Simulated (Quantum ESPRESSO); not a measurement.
# Bands by layer and vacuum level of bilayer TlF, part 6 of 11

Aim: the bands that angle-resolved photoemission would see on bilayer TlF, and the vacuum level.

Quantum ESPRESSO 7.5; DFT, PBE, plane waves, ultrasoft GBRV pseudopotentials, scalar-relativistic (the session's first sound run).

So far. Step 2 (The crystal that the slab is cut from): At this level the gap is 2.05 eV on the k-mesh of the self-consistent run, which can miss the band edges. Step 3 (Relaxing the atoms): Moves this large partly reflect the lattice, which isn't this functional's own: the parent crystal stands at 1.2 GPa.

## Step 7: Bands by layer (continued)

A(k,E), top over k along the path and E. Zero: valence-band maximum.

Ten even steps from '_' (0.01 eV⁻¹) to '@' (2.18 eV⁻¹), each cell a mean:
```
====--..::--++%%==::..______..==::________________::++++++++
______----****--______......__..==....::==++++++**++::______
==++**%%@@**::__________________::------..________..==**++==
@@@@##==----++==::______________..--::______________..**%%@@
________..____..--==----::----======++__________..++++______
__________________..::::--::::..____..++--::==**==..________
________________________________________--==::______________
____________________________________________________________
____________________________________________________________
____________________________________________________________
____________________________________________________________
____________________________________________________________
__..::--------::::..............::::==************++==::..__
++++==----------::::::::::::::::::--::____________..::==++++
______..::::::::::----::..::--==--::--------------::..______
**************####%%%%@@@@@@%%@@@@@@%%%%%%%%######++++++****
**++------------------======--::..______________::==++++****
**##**::____________________________________________..==****
____..==++==--::::--------------::..____________::++++::____
__________..----------::::::----==++++++++++++++--__________
____________________________________________________________
____________________________________________________________
```
Columns: k along the path (Å⁻¹) from 0 to 2.82; rows upwards: E (eV) from -5.55 to 7.11.

A(k,E), middle over k along the path and E. Zero: valence-band maximum.

Values in eV⁻¹, 12 rows by 16 columns, each cell a mean:
```
0.34 0.27 0.20 0.32 0.22 0.09 0.09 0.10 0.19 0.07 0.11 0.22 0.26 0.31 0.33 0.36
0.38 0.36 0.42 0.28 0.07 0.04 0.04 0.04 0.08 0.17 0.17 0.09 0.06 0.10 0.29 0.38
0.03 0.08 0.12 0.14 0.24 0.23 0.21 0.22 0.25 0.31 0.13 0.02 0.10 0.23 0.15 0.03
0.01 0.01 0.01 0.01 0.01 0.02 0.05 0.03 0.01 0.01 0.16 0.26 0.19 0.02 0.01 0.01
0.01 0.01 0.01 0.01 0.01 0.01 0.01 0.01 0.01 0.01 0.01 0.01 0.01 0.01 0.01 0.01
0.01 0.01 0.01 0.01 0.01 0.01 0.01 0.01 0.01 0.01 0.01 0.01 0.01 0.01 0.01 0.01
0.03 0.07 0.15 0.15 0.09 0.05 0.04 0.04 0.06 0.14 0.28 0.31 0.29 0.21 0.06 0.03
0.25 0.25 0.25 0.31 0.39 0.34 0.24 0.27 0.41 0.34 0.18 0.14 0.14 0.17 0.26 0.25
0.72 0.93 0.96 1.09 1.21 1.36 1.53 1.46 1.25 1.22 1.24 1.22 1.21 1.20 0.95 0.68
1.07 0.79 0.41 0.19 0.10 0.11 0.17 0.13 0.07 0.05 0.04 0.04 0.05 0.13 0.75 1.13
0.03 0.09 0.39 0.42 0.39 0.33 0.26 0.30 0.39 0.44 0.46 0.46 0.47 0.47 0.13 0.03
0.01 0.01 0.01 0.02 0.02 0.02 0.02 0.02 0.02 0.02 0.03 0.03 0.02 0.01 0.01 0.01
```
Columns: k along the path (Å⁻¹) from 0 to 2.82; rows upwards: E (eV) from -5.55 to 7.11.

Peaks of A(k,E) at the labelled points: for each region the eleven nearest the zero at most, each over 6 % of that point's highest, and the highest may be left out; weight and spread sum the levels within three half widths or 0.3 eV, so near peaks share levels. Peaks of the spectral function, the first 40 of 65 rows:

| point | weight on | E (eV) | A (1/eV) | weight near the peak | rms spread of levels (eV) |
| --- | --- | --- | --- | --- | --- |
| M | total | -2.77 | 10.1 | 4 | 0.07 |
| M | total | -2.65 | 10.13 | 4 | 0.07 |
| M | total | -1.99 | 8.182 | 2 | 0 |
| M | total | -0.57 | 7.98 | 2 | 0 |
| M | total | 5.39 | 14.82 | 4 | 0.021 |
| M | total | 7.11 | 7.897 | 2 | 0 |
| M | top | -2.77 | 4.216 | 1.627 | 0.07 |
| M | top | -2.65 | 4.023 | 1.627 | 0.07 |
| M | top | -1.99 | 3.74 | 0.917 | 0 |
| M | top | -0.57 | 3.702 | 0.928 | 0 |
| M | top | 5.39 | 7.143 | 1.929 | 0.021 |
| M | top | 7.11 | 3.374 | 0.854 | 0 |
| M | middle | -2.77 | 3.64 | 1.368 | 0.07 |
| M | middle | -2.65 | 3.27 | 1.368 | 0.07 |
| M | middle | -1.99 | 2.685 | 0.657 | 0 |
| M | middle | -0.57 | 1.12 | 0.278 | 0 |
| M | middle | 5.39 | 1.63 | 0.437 | 0.021 |
| M | middle | 7.11 | 1.952 | 0.496 | 0 |
| Γ | total | -4.15 | 4.064 | 1 | 0 |
| Γ | total | -3.47 | 4.05 | 1 | 0 |
| Γ | total | -2.09 | 9.508 | 3 | 0.056 |
| Γ | total | -1.63 | 8.3 | 2 | 0 |
| Γ | total | -0.45 | 4.013 | 1 | 0 |
| Γ | total | 4.03 | 4.117 | 1 | 0 |
| Γ | total | 4.45 | 4.159 | 1 | 0 |
| Γ | total | 5.37 | 4.002 | 1 | 0 |
| Γ | total | 6.43 | 4.035 | 1 | 0 |
| Γ | total | 7.19 | 4.029 | 1 | 0 |
| Γ | top | -4.15 | 1.786 | 0.439 | 0 |
| Γ | top | -3.47 | 1.83 | 0.452 | 0 |
| Γ | top | -2.09 | 4.026 | 1.229 | 0.054 |
| Γ | top | -1.63 | 3.742 | 0.905 | 0 |
| Γ | top | -0.45 | 1.689 | 0.421 | 0 |
| Γ | top | 4.03 | 1.707 | 0.415 | 0 |
| Γ | top | 4.45 | 1.792 | 0.435 | 0 |
| Γ | top | 5.37 | 0.281 | 0.065 | 0 |
| Γ | top | 6.43 | 0.714 | 0.176 | 0 |
| Γ | top | 7.19 | 1.077 | 0.268 | 0 |
| Γ | middle | -4.15 | 0.809 | 0.198 | 0 |
| Γ | middle | -3.47 | 0.748 | 0.182 | 0 |

States with weight above 0.08 nearest the zero at M of the zone, within the window kept, -4.2 to 7.2 eV (levels that the program groups as degenerate share a row):

| E (eV) | weight, total | weight, top | weight, middle |
| --- | --- | --- | --- |
| -2.78 | 2.00 | 0.85 | 0.75 |
| -2.64 | 2.00 | 0.78 | 0.62 |
| -1.99 | 2.00 | 0.92 | 0.66 |
| -0.57 | 2.00 | 0.93 | 0.28 |
| 5.36 | 2.00 | 0.97 | 0.18 |
| 5.41 | 2.00 | 0.96 | 0.25 |
| 7.10 | 2.00 | 0.85 | 0.50 |

States with weight above 0.08 nearest the zero at Γ of the zone, within the window kept, -4.2 to 7.2 eV (levels that the program groups as degenerate share a row):

| E (eV) | weight, total | weight, top | weight, middle |
| --- | --- | --- | --- |
| -4.15 | 1.00 | 0.44 | 0.20 |
| -3.48 | 1.00 | 0.45 | 0.18 |
| -2.20 | 1.00 | 0.36 | 0.34 |
| -2.08 | 2.00 | 0.87 | 0.77 |
| -1.63 | 2.00 | 0.91 | 0.72 |
| -0.44 | 1.00 | 0.42 | 0.22 |
| 4.02 | 1.00 | 0.41 | 0.17 |
| 4.45 | 1.00 | 0.43 | 0.10 |
| 5.36 | 1.00 | 0.07 | 0.04 |
| 6.44 | 1.00 | 0.18 | 0.06 |

States with weight above 0.08 nearest the zero at X of the zone, within the window kept, -4.2 to 7.2 eV (levels that the program groups as degenerate share a row):

| E (eV) | weight, total | weight, top | weight, middle |
| --- | --- | --- | --- |
| -4.18 | 2.00 | 0.86 | 0.54 |
| -1.74 | 2.00 | 0.76 | 0.72 |
| -1.55 | 2.00 | 0.88 | 0.78 |
| 0.00 | 2.00 | 0.95 | 0.35 |
| 3.63 | 2.00 | 0.92 | 0.31 |
| 6.18 | 2.00 | 0.88 | 0.35 |

Wall times in the study that this comes from, which may hold more runs than are used here (Quantum ESPRESSO's pw.x, PBE, TlF, 4 atoms, cutoff 544.2 eV), all on 4 MPI ranks of Intel Xeon 6975P-C (Granite Rapids), shared host:

| run | k-mesh | wall time |
| --- | --- | --- |
| SCF | 8×8×1 | 19 s |
| bands at fixed density | – | 27 s |

Each time is that of one step. Some steps read the files of earlier runs, which need not all be listed here.

[end of part 6 of 11]

[Logs are printed without paths, hosts, clocks, repeated set-up lines and the standing remarks that a program may print on its own settings, such as how far it seeks lower states.]

[Hosts, paths, dates, database ids (printed as entryN), source tags and the programs' standing remarks are cut or masked in the printed files.]

[Maps of the electrostatic potential energy from the unnamed code leave out the sawtooth potential of an applied field or a dipole correction, so their vacuum need not be flat; work functions include it.]
